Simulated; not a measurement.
Computed results, one entry a study.

```
! title: A low-energy model for LiMoO2 (R-3m): bands, U and J
! method: DFT, LDA, plane waves, PAW (and 1 further level or step)
! program: unnamed code
! settings of one run: cutoff 420 eV, 10×10×10 k-mesh, smearing width 0.08 eV, default PAW, coordination {"Mo": "octahedral"}, magnetic state non-magnetic by constraint
! cost: 2 runs, 19 min in all on 4 threads of Arm Neoverse V2, shared host (the runs of this entry)
! notes: This run has no spin polarisation although its electron count is odd. The cell and positions are those that the Materials Project relaxed with its own functionals (PBE, PBE+U or r2SCAN), kept fixed. Limits: no spin-orbit coupling. The bands cross the Fermi level under this constraint, which need not be the crystal’s state: magnetic order, correlation or a lattice distortion may open a gap.
! Mo t2g: U 3.05 eV, U′ 2.43 eV, J 0.28 eV, bare V 11.4 eV
! method: constrained RPA on non-magnetic LDA, 8×8×8 mesh, static; search for lower states off
CELL_PARAMETERS angstrom
-4.39417 -2.43600 2.43600
-2.43600 -4.39417 2.43600
-2.43600 -2.43600 4.39417
ATOMIC_POSITIONS crystal
Li 0.50000 0.50000 0.50000
Mo 0.00000 0.00000 0.00000
O 0.24639 0.24639 0.24639
O 0.75361 0.75361 0.75361
```

[Paths, hosts, dates, memory and timing lines, banners, echoed tables and standing remarks are left out of the program output.]

[Logs are printed without paths, hosts, clocks, repeated set-up lines and the standing remarks that a program may print on its own settings, such as how far it seeks lower states.]

[Runs of the session that timed out or met a known fault of the program may be left out.]

[Hosts, paths, dates, database ids (printed as entryN), source tags and the programs' standing remarks are cut or masked in the printed files.]
